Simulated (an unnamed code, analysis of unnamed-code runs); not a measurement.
Records of electronic-structure calculations.

## LiCl (Fm-3m):V_Li (0), patterns of moments

The cell holds 53 atoms: 26 Li and 27 Cl. Its edges and angles: a = 10.923 Å, b = 10.923 Å, c = 10.923 Å, α = 60.0°, β = 60.0°, γ = 60.0°. It derives from LiCl (space group Fm-3m). Nearest the centre at fractional (0.667, 0.667, 0.333): Cl44 at 2.67 Å, Cl28 at 2.67 Å, Cl46 at 2.67 Å, Cl32 at 2.67 Å, Cl34 at 2.67 Å, Cl50 at 2.67 Å, Li39 at 3.57 Å, Li9 at 3.57 Å.

| Quantity | Value |
| --- | --- |
| method | plane-wave PAW DFT, PBE; single point of a defect supercell from a chosen pattern of moments, total moment held; PAW set soft_1 (and 1 further level or step) |
| program | unnamed code and analysis of the unnamed code runs 0.2.0 |
| settings of one run | cutoff 420 eV, 1×1×1 k-mesh, smearing width 0.01 eV, host energy dense -643.918 eV/atom, host miss at planned k 0.0253827 eV/atom, planned k 1x1x1 Gamma-centred, pattern (1, 1, 0, 1), neighbours (43, 27, 45, 31), PAW set soft 1, cell from the host's, relaxed in a run of its own |
| cost | 6 runs, 92 s in all on 4 threads of Arm Neoverse V1, shared host (the runs of this entry) |
| notes | The run is spin-polarised, with a total moment of 3.00 μB a cell (absolute 3.00). One k-point samples the zone, so gaps and level spacings can miss the band edges. Limits: sampling at the zone centre alone can move energies of charged and open-shell states by tenths of an eV or more in cells of this size; PBE makes the gap too small and tends to spread out bound carriers. |
| lowest total moment (PBE) | 1 μB |
| next total moment (PBE) | 3 μB, 6.234 eV higher |

Under PBE the 6 starts end in 2 distinct energies; a total of 1 μB lies lowest, 6.234 eV under 3 μB. In the lowest state the spheres of these neighbours hold 0.24 of the 1 μB, so most of the spin lies outside them or farther off.

[Hosts, paths, dates, database ids (printed as entryN), source tags and the programs' standing remarks are cut or masked in the printed files.]
